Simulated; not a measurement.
**Magnetic state of Nickel from several starts**

A self-consistent run ends on one state, which hangs on the start. Several orders of Nickel are therefore started and their energies compared.

Program: an electronic-structure code. Level of theory: PBEsol; plane-wave spin-polarised DFT, collinear, default PAW files, self-consistent single point. Results are calculated unless marked as measured.

**1. Set-up**

Symmetry: Fm-3m, No. 225, cubic system. The conventional cell has a = 3.524 Å, b = 3.524 Å, c = 3.524 Å, α = 90.00°, β = 90.00°, γ = 90.00°. Nearest to Ni lie 12 Ni at 2.49 Å.

**2. Run 1 (ferro +)**

A self-consistent run from these starting moments shows which magnetic state they lead to.

All moments start parallel, the simplest order.

The input, input.yaml:

```yaml
crystal:
  lattice:
    - [0.0, 1.761935, 1.761935]
    - [1.761935, 0.0, 1.761935]
    - [1.761935, 1.761935, 0.0]
  atoms:
    - { symbol: Ni, position: [0.0, 0.0, 0.0], spin: 1.0 }
magnetization:
  spin_polarized: true
kpoints:
  mp_grid: { grid: [16, 16, 16] }
hamiltonian:
  xc: pbesol
scf:
  occupations: { method: fermi_dirac, width: 0.1 }
  lower_state_search: "off"
checkpoint:
  write: ground.run
  compress: false
  write_wavefunctions: false
  write_every: 100000
output:
  write_density: true
  write_potential: true
  elf: true
  volumetric_format: npy
```

The run is started by

```sh
dft run input.yaml --threads 4 --pin off --max-ram 8192MiB --backend cpu --events-out ev --progress --plain --runs-dir out
```

Numbers of over 12 decimals in the logs are rounded to 6 here.

Output:

```text
Engine: dft, aarch64-unknown-linux-gnu
Pseudopotentials: kind: paw
Pseudopotential: Ni, paw, valence charge 18, recommended cutoff 420 eV (normal), Ni.paw
Functional definition: PBEsol
  exchange = pbesol_x
  correlation = pbesol_c
Crystal: 1 atoms, lattice volume = 10.940 Å³
Basis set: ecut = 420 eV, 181 PW (Γ)
Bands: 14, of which v1, the nominal top of the filled ones, is band 9 counted from 1 (8 counted from 0)
Symmetry: 48 space group operations
Space group: Fm-3m (ITA 225), of the structure as read, at distance tolerance 2.2e-5 Å
Magnetic group: BNS 225.116 (UNI 1618), of the structure as read, at distance tolerance 2.2e-5 Å
k-points: 145 of 4096
Non-local potential: Ni, projectors of the file, l = 0: 3, l = 1: 2, l = 2: 3, l = 3: 1
PAW form: soft (Blöchl's): semilocal exchange-correlation on the pseudo side does not see the compensation charge
PAW frozen core: Ni, regenerated for the run's functional, and the local potential with it (the file was generated under x = pbe(κ = 0.804, μ = 0.219515), c = pbe(β = 0.066725))
PAW one-centre angular grid: Ni, 590 points (default); XC on 64 Gauss nodes
Initial density: superposition of atomic densities (chi_scale 0.1, normalization cell)
Starting moments: Σ|m| = 1 μB on 1 of 1 site
Initial wavefunctions: pseudopotential atomic-orbital guess
Functional: x = pbesol(κ = 0.804, μ = 0.123457), c = pbesol(β = 0.046)
iter 1 solved again at ethr=2.82e-5 eV; its pass at ethr=3.10e-3 eV (dr2=5.08e-3 eV) is discarded
SCF iter   1: F=—  HF=-5804.943009 eV  |F-HF|=—  |Δ(HF+E_count)|=         —  Δρ=2.59e-2 (↑1.96e-2 ↓2.59e-2)  dr2=4.92e-3  dr2_m=4.51e-2  M=0.708 μB ∫|m|=0.748 μB  β_m=0.30  ethr=2.82e-5  ⟨swp⟩=1.0  Hψ=27591  notcnv=0
preconditioner: auto → none  [metal: Δε(μ)=0.004 eV  Ē_g=16.629 eV  σ=0.100 eV  W_gap=0.01  n_scr=0 (ndim 8)  ℏωp=35.5 eV  f_vac=0.000  D(μ)=1.75/eV (n_scr^D=26)]
SCF iter   2: F=—  HF=-5804.958714 eV  |F-HF|=—  |Δ(HF+E_count)|=   1.57e-2  Δρ=2.33e-2 (↑1.39e-2 ↓2.33e-2)  dr2=6.79e-3  dr2_m=3.09e-2  M=0.682 μB ∫|m|=0.734 μB  β_m=0.30  ethr=2.73e-5  ⟨swp⟩=2.1  Hψ=6104  notcnv=0
SCF iter   3: F=—  HF=-5804.968126 eV  |F-HF|=—  |Δ(HF+E_count)|=   9.41e-3  Δρ=1.74e-2 (↑1.17e-2 ↓1.74e-2)  dr2=2.56e-3  dr2_m=1.92e-2  M=0.667 μB ∫|m|=0.727 μB  β_m=0.30  ethr=2.73e-5  ⟨swp⟩=1.3  Hψ=4403  notcnv=0
SCF iter   4: F=—  HF=-5804.975717 eV  |F-HF|=—  |Δ(HF+E_count)|=   7.59e-3  Δρ=1.17e-2 (↑1.09e-2 ↓1.17e-2)  dr2=9.85e-5  dr2_m=1.28e-2  M=0.652 μB ∫|m|=0.719 μB  β_m=0.30  ethr=1.42e-5  ⟨swp⟩=2.0  Hψ=7086  notcnv=0
SCF iter   5: F=—  HF=-5804.978355 eV  |F-HF|=—  |Δ(HF+E_count)|=   2.64e-3  Δρ=9.82e-3 (↑8.22e-3 ↓9.82e-3)  dr2=2.27e-4  dr2_m=8.13e-3  M=0.643 μB ∫|m|=0.714 μB  β_m=0.30  ethr=5.47e-7  ⟨swp⟩=2.2  Hψ=6142  notcnv=0
SCF iter   6: F=—  HF=-5804.979877 eV  |F-HF|=—  |Δ(HF+E_count)|=   1.52e-3  Δρ=7.30e-3 (↑6.90e-3 ↓7.30e-3)  dr2=1.24e-5  dr2_m=5.06e-3  M=0.636 μB ∫|m|=0.711 μB  β_m=0.30  ethr=5.47e-7  ⟨swp⟩=2.1  Hψ=5084  notcnv=0
SCF iter   7: F=—  HF=-5804.980742 eV  |F-HF|=—  |Δ(HF+E_count)|=   8.65e-4  Δρ=5.85e-3 (↑5.44e-3 ↓5.85e-3)  dr2=1.34e-5  dr2_m=3.19e-3  M=0.630 μB ∫|m|=0.708 μB  β_m=0.30  ethr=6.87e-8  ⟨swp⟩=2.8  Hψ=7291  notcnv=0
SCF iter   8: F=—  HF=-5804.981240 eV  |F-HF|=—  |Δ(HF+E_count)|=   4.98e-4  Δρ=4.79e-3 (↑4.20e-3 ↓4.79e-3)  dr2=2.67e-5  dr2_m=2.02e-3  M=0.626 μB ∫|m|=0.705 μB  β_m=0.30  ethr=6.87e-8  ⟨swp⟩=2.6  Hψ=6686  notcnv=0
Mixer restart at iter 8: flushing history
spin-set hold released at iteration 8 (site moments contracting): the magnetisation degrees of freedom join the quasi-Newton model from the next iteration; the mixer history was flushed
SCF iter   9: F=—  HF=-5804.981525 eV  |F-HF|=—  |Δ(HF+E_count)|=   2.84e-4  Δρ=3.58e-3 (↑3.52e-3 ↓3.58e-3)  dr2=1.69e-6  dr2_m=1.26e-3  M=0.623 μB ∫|m|=0.703 μB  β_m=0.62  ethr=6.87e-8  ⟨swp⟩=2.3  Hψ=5829  notcnv=0
SCF iter  10: F=—  HF=-5804.982124 eV  |F-HF|=—  |Δ(HF+E_count)|=   5.99e-4  Δρ=2.71e-3 (↑1.31e-3 ↓2.71e-3)  dr2=9.53e-4  dr2_m=5.27e-5  M=0.611 μB ∫|m|=0.694 μB  β_m=0.45  ethr=9.38e-9  ⟨swp⟩=3.1  Hψ=9003  notcnv=0
SCF iter  11: F=—  HF=-5804.981920 eV  |F-HF|=—  |Δ(HF+E_count)|=   2.04e-4  Δρ=2.72e-4 (↑2.72e-4 ↓1.57e-4)  dr2=1.35e-6  dr2_m=4.26e-6  M=0.611 μB ∫|m|=0.695 μB  β_m=0.72  ethr=9.38e-9  ⟨swp⟩=3.2  Hψ=9011  notcnv=0
SCF iter  12: F=—  HF=-5804.981927 eV  |F-HF|=—  |Δ(HF+E_count)|=   6.74e-6  Δρ=1.31e-4 (↑1.31e-4 ↓1.03e-4)  dr2=5.11e-8  dr2_m=1.37e-6  M=0.611 μB ∫|m|=0.694 μB  β_m=0.86  ethr=5.56e-10  ⟨swp⟩=2.9  Hψ=16065  notcnv=0
iter 13 did not close the SCF: its close was put off for a magnetic moment that had not settled (scf_convergence_deferred on its scf_iter line)
SCF iter  13: F=-5804.981929 eV  HF=-5804.981929 eV  |F-HF|=3.42e-8  |Δ(HF+E_count)|=   1.51e-6  Δρ=3.23e-5 (↑1.86e-5 ↓3.23e-5)  dr2=8.23e-9  dr2_m=6.32e-8  M=0.611 μB ∫|m|=0.693 μB  β_m=0.93  ethr=2.84e-10  ⟨swp⟩=4.0  Hψ=14525  notcnv=0
SCF iter  14: F=-5804.981929 eV  HF=-5804.981929 eV  |F-HF|=9.46e-11  |Δ(HF+E_count)|=   5.97e-8  Δρ=3.01e-6 (↑8.50e-7 ↓3.01e-6)  dr2=3.45e-10  dr2_m=3.03e-10  M=0.611 μB ∫|m|=0.693 μB  ethr=4.57e-11  ⟨swp⟩=1.0  Hψ=11275  notcnv=0
SCF 1 converged in 14 iterations: F = -5804.981929 eV  dr2 = 3.45e-10
  greatest PAW one-centre occupation: 1.001 electrons in one spin orbital (limit 2), on the Ni atom at site 0 (counted from 0), in its partial waves of l = 1
SCF converged after 14 iterations
Magnetization: 0.6105 μB (9.3053 up, 8.6947 down)
Absolute magnetization: 0.6934 μB (∫|ρ↑−ρ↓|, with the PAW one-centre terms)
Spin contamination: 0.0060 ħ² per cell (⟨S²⟩ above its minimum at these occupations)
Per-site moments (μB) at R_I (Å): [(0.645836, 1.027848)]
Free energy (F): -5804.981929 eV
Harris-Foulkes:  -5804.981929 eV  (|F-HF|=9.46e-11)
Internal energy: -5804.926815 eV  (E = F + TS)
E sigma→0 (E₀):  -5804.954372 eV
Entropy (-TS):   -0.055113 eV (-55.113 meV/atom)
Fermi energy:    17.863669 eV
--- Per-component energies (eV) ---
  E_band       = -287.999337
  E_kinetic    = 282.137436
  E_local      = -3444.632596  (includes V_loc(G=0)·N_el)
  E_nonlocal   = 636.373446
  E_hartree    = 1435.053980
  E_xc         = -84.317631
  E_vxc        = -109.114944  (∫ρ·V_xc dr)
  E_paw        = -1594.637867  (= ΣΔE_a)
  E_vpaw       = -522.872597  (= ΣTr[D̂ρ^β])
  E_aug_tail   = 0.000572  (compensation charges beyond the density's cutoff)
  E_ewald      = -3035.101444
  E_core_change = 0.197289  (= ΣΔE_core)
  E_smearing   = -0.055113  (= −TS)
  E_closure    = -0.000000  (closes the sum)
  Σ components = -5804.981929   (vs F -5804.981929, Δ=0.00e0)
--- Band table (eV; the first three rows and the last of 290) ---
  k-point 0 ↑: bands = [... 5 lower, 15.4535, 15.4535, 15.4535, 16.6151, 16.6151, 41.2751, 45.1939, 45.1939, ... 1 higher]
  k-point 1 ↑: bands = [... 5 lower, 15.4136, 15.4878, 15.4878, 16.6005, 16.6005, 40.7544, 43.3765, 44.7829, ... 1 higher]
  k-point 2 ↑: bands = [... 5 lower, 15.3084, 15.5741, 15.5741, 16.5730, 16.5730, 38.3949, 42.3173, 44.0795, ... 1 higher]
  k-point 144 ↓: bands = [... 5 lower, 15.3636, 15.3636, 17.1320, 18.2436, 25.6606, 25.6606, 27.9102, 28.8958, ... 1 higher]
```

Run time: 1.6 s. Hardware: 4 threads of Arm Neoverse V2, shared host; peak memory 0.27 GiB.

In the SCF lines HF is the Harris–Foulkes energy and dr2 the Hartree energy of the density residual, in eV; the loop may stop once dr2 is under the threshold and the program's other checks hold. Hψ counts applications of the Hamiltonian.

Site moment by atom:

```
atom  site moment (μB)
 Ni1             0.646
```

The run ends ferromagnetic, with moments up to 0.646 μB.

Spin density in the ac plane of the conventional cell at fractional y = 0.000, with atoms of Ni within 0.2 Å of it.

Ten even steps from '0' (0.0 e/Å³) to '9' (2.3 e/Å³), each cell a mean:
```
63000000000014
11000000000001
00000000000000
00000000000000
00000000000000
00000134200000
00000169400000
00000146300000
00000011100000
00000000000000
00000000000000
00000000000000
42000000000013
94000000000016
```
Columns run along a (3.5 Å), rows up along c (3.5 Å), edges of the conventional cell, whose origin can differ from the input's. Atoms in or near the plane, at fractional coordinates: Ni at (0.00, 0.00), Ni at (0.50, 0.50).

Valence density in the ac plane of the conventional cell at fractional y = 0.000, with atoms of Ni within 0.2 Å of it. It is the smooth field of the valence electrons, not physical close to the nuclei.

Ten steps, logarithmic in the rise over the least value, from '_' (0 e/Å³) to '@' (51 e/Å³), each cell a mean:
```
@@##==::______________::**%%
**++--..______________..==**
--::..__________________..::
..________..::::....________
________..--==++==::..______
________::++##%%##==..______
______..--**@@@@%%++::______
________::**%%@@##==::______
________..==****++--..______
__________..::--::..________
::....________..________..::
++==::..______________..--==
%%##==..______________::++##
@@%%++::____________..--**@@
```
Columns run along a (3.5 Å), rows up along c (3.5 Å), edges of the conventional cell, whose origin can differ from the input's. Atoms in or near the plane, at fractional coordinates: Ni at (0.00, 0.00), Ni at (0.50, 0.50).

ELF in the ac plane of the conventional cell at fractional y = 0.000, with atoms of Ni within 0.2 Å of it. It is the smooth field of the valence electrons, not physical close to the nuclei.

Ten even steps from '0' (0.18) to '9' (0.66), each cell a mean:
```
85200111100136
43100110110023
10001000000001
00010000000000
00100123200010
11000356520011
11001489630001
11001368520011
01100234310011
00000011000100
00000000001000
32000100010012
65200111100035
96300011100148
```
Columns run along a (3.5 Å), rows up along c (3.5 Å), edges of the conventional cell, whose origin can differ from the input's. Atoms in or near the plane, at fractional coordinates: Ni at (0.00, 0.00), Ni at (0.50, 0.50).

**3. Order 2, typed as antiferro q=(0,1/2,1/2) +−**

Wavevectors q are in fractions of the reciprocal vectors of the first cell as typed.

Now an order with opposed moments, at the same cutoff and smearing.

This order needs a doubled cell of 2 atoms.

input.yaml, the sections that differ from step 2:

```yaml
crystal:
  lattice:
    - [0.0, 1.761935, 1.761935]
    - [3.52387, 0.0, 3.52387]
    - [3.52387, 1.761935, 1.761935]
  atoms:
    - { symbol: Ni, position: [0.0, 0.0, 0.0], spin: 1.0 }
    - { symbol: Ni, position: [0.0, 0.5, 0.0], spin: -1.0 }
kpoints:
  mp_grid: { grid: [16, 8, 16] }
# magnetization, hamiltonian, scf, checkpoint: as in step 2
# output: removed
```

Output:

```text
basis.fft_grid_basis auto: the FFT boxes are laid along the combinations [[1, 0, 0], [0, 1, -1], [-1, 0, 1]] of the cell's own vectors, 2.492, 2.492 and 3.524 Å long. The dense box has 18×18×24 points. Along the cell's own vectors, as sized, it would have 18×36×30, 2.50 times as many. basis.fft_grid_basis: typed keeps the cell's own vectors: state it where this run's energies or levels are differenced outside the engine with another run's, or held beside a run that keeps those vectors.
[...]
Crystal: 2 atoms, lattice volume = 21.879 Å³
Basis set: ecut = 420 eV, 403 PW (Γ), FFT grids on a1, a2−a3, −a1+a3
Bands: 23, of which v1, the nominal top of the filled ones, is band 18 counted from 1 (17 counted from 0)
Symmetry: 16 space group operations
[...]
k-points: 205 of 2048
[...]
Starting moments: Σ|m| = 2 μB on 2 of 2 sites
Starting magnetic order: antiferromagnet; a translation exchanges its spin sublattices: spin-degenerate at every k-point
[...]
SCF iter  19: F=-11609.894604 eV  HF=-11609.894604 eV  |F-HF|=2.00e-11  |Δ(HF+E_count)|=   2.63e-9  Δρ=2.85e-7 (↑2.85e-7 ↓2.85e-7)  dr2=2.64e-11  dr2_m=4.23e-12  M=0.000 μB ∫|m|=0.000 μB  ethr=1.93e-12  ⟨swp⟩=1.5  Hψ=14162  notcnv=0
WARN: the starting moments were not kept: the SCF closed with an absolute magnetisation of 3.4e-6 μB, where they sum to 2 μB in size (2 sites). That is at most 0.1 of that sum. Measured as dr2_m measures the in/out step, that magnetisation stands 1.4e-11 eV from none, at or under the dr2_threshold of 1.0e-7 eV: it is no larger than a step whose dr2_m would equal this threshold. The system may hold no moment; this SCF [...]
SCF 1 converged in 19 iterations: F = -11609.894604 eV  dr2 = 2.64e-11
[...]
SCF converged after 19 iterations
Magnetization: 0.0000 μB (18.0000 up, 18.0000 down)
Absolute magnetization: 0.0000 μB (∫|ρ↑−ρ↓|, with the PAW one-centre terms)
[...]
Per-site moments (μB) at R_I (Å): [(1.585120888600768e-6, 1.027848), (-1.585120888600768e-6, 1.027848)]
Free energy (F): -11609.894604 eV
[...]
Internal energy: -11609.712381 eV  (E = F + TS)
E sigma→0 (E₀):  -11609.803493 eV
Entropy (-TS):   -0.182223 eV (-91.111 meV/atom)
Fermi energy:    17.703421 eV
[...]
```

Run time: 3 s. Hardware: 4 threads; peak memory 0.39 GiB; 11 s of CPU time.

The site moment vanishes on all atoms.

The run ends non-magnetic by the rule used here (no moment over 0.15 μB; the largest is 0.000), 34.6 meV an atom above the first run in free energy.

**4. Start 3: antiferro q=(0,0,1/2) +−**

The density is converged from the given moments; the state reached depends on that start.

This order needs a doubled cell of 2 atoms.

This run holds the same structure in another cell (b 4.984 → 2.492 Å, c 4.316 → 4.984 Å, α 30.0 → 60.0°, β 54.7 → 60.0°).

input.yaml, the sections that differ from step 3:

```yaml
crystal:
  lattice:
    - [0.0, 1.761935, 1.761935]
    - [1.761935, 0.0, 1.761935]
    - [3.52387, 3.52387, 0.0]
  atoms:
    - { symbol: Ni, position: [0.0, 0.0, 0.0], spin: 1.0 }
    - { symbol: Ni, position: [0.0, 0.0, 0.5], spin: -1.0 }
kpoints:
  mp_grid: { grid: [16, 16, 8] }
# magnetization, hamiltonian, scf, checkpoint: as in step 3
```

Output:

```text
[...]
Crystal: 2 atoms, lattice volume = 21.879 Å³
Basis set: ecut = 420 eV, 391 PW (Γ)
Bands: 23, of which v1, the nominal top of the filled ones, is band 18 counted from 1 (17 counted from 0)
Symmetry: 12 space group operations
[...]
k-points: 213 of 2048
[...]
Starting moments: Σ|m| = 2 μB on 2 of 2 sites
[...]
SCF iter  22: F=-11609.894606 eV  HF=-11609.894606 eV  |F-HF|=2.91e-11  |Δ(HF+E_count)|=  8.40e-10  Δρ=5.17e-7 (↑5.17e-7 ↓5.17e-7)  dr2=2.96e-11  dr2_m=2.46e-11  M=0.000 μB ∫|m|=0.000 μB  ethr=1.00e-12  ⟨swp⟩=1.4  Hψ=14726  notcnv=0
[...]
SCF 1 converged in 22 iterations: F = -11609.894606 eV  dr2 = 2.96e-11
[...]
SCF converged after 22 iterations
Magnetization: 0.0000 μB (18.0000 up, 18.0000 down)
Absolute magnetization: 0.0001 μB (∫|ρ↑−ρ↓|, with the PAW one-centre terms)
[...]
Per-site moments (μB) at R_I (Å): [(2.4857501543578386e-5, 1.027848), (-2.4857501543578386e-5, 1.027848)]
Free energy (F): -11609.894606 eV
[...]
Internal energy: -11609.712383 eV  (E = F + TS)
E sigma→0 (E₀):  -11609.803494 eV
Entropy (-TS):   -0.182223 eV (-91.111 meV/atom)
Fermi energy:    17.703420 eV
[...]
```

Wall time 3.5 s (4 threads); peak memory 0.4 GiB.

The site moment vanishes on all atoms.

The run ends non-magnetic by the rule used here (no moment over 0.15 μB; the largest is 0.000), 34.6 meV an atom above the first run in free energy.

**5. Ranking**

Lowest of the starts tried; no proof of the ground state; «order kept» is no where a typed moment turned over or fell under 0.15 μB. Ranking, by row:

| typed order | final state | order kept | energy over the lowest (meV an atom) | energy (meV a magnetic atom) | largest moment (μB) | net moment (μB a cell) | atoms |
| --- | --- | --- | --- | --- | --- | --- | --- |
| ferro + | ferromagnetic | yes | 0 | 0 | 0.646 | 0.611 | 1 |
| antiferro q=(0,0,1/2) +- | non-magnetic | no | 34.63 | 34.63 | 0 | 0 | 2 |
| antiferro q=(0,1/2,1/2) +- | non-magnetic | no | 34.63 | 34.63 | 0 | 0 | 2 |

**6. Results**

```
lowest state found                : ferromagnetic (typed ferro +)
largest site moment in that state : 0.646 μB
net moment a cell in that state   : 0.61 μB
next state                        : non-magnetic, 34.6 meV a magnetic atom higher
```

**Reading.** Of the runs that finished, the ferromagnetic state from the start «ferro +» lies lowest, with moments up to 0.646 μB, 35 meV a magnetic atom below the next, a non-magnetic state. That difference is the free energy gained by forming the moments at this smearing; at zero width it is larger. 2 of 3 starts lost or turned typed moments, so their energies belong to the state reached, not the one typed. These are free energies at a smearing of 0.1 eV.

Caveats: Only free energies at a smearing of 0.1 eV are compared; with states at the Fermi level the differences shift at zero width. Only the starts of this study were tried, which is no proof of the ground state: further patterns and wavevectors are not in the ranking. The cell is a database entry; whether it is the phase that this substance takes at low temperature was not checked, so the results belong to this structure alone. The program's own search for lower states was off in the run that this rests on.

[Logs and program files are shortened in this print: banners, set-up blocks, solver, clock and traceback lines can be left out without a mark of their own.]

[Logs are printed without paths, hosts, clocks, repeated set-up lines and the standing remarks that a program may print on its own settings, such as how far it seeks lower states.]

[Hosts, paths, dates, database ids (printed as entryN), source tags and the programs' standing remarks are cut or masked in the printed files.]

[Where a cell is said to come from a database of computed structures, the database is the Materials Project.]
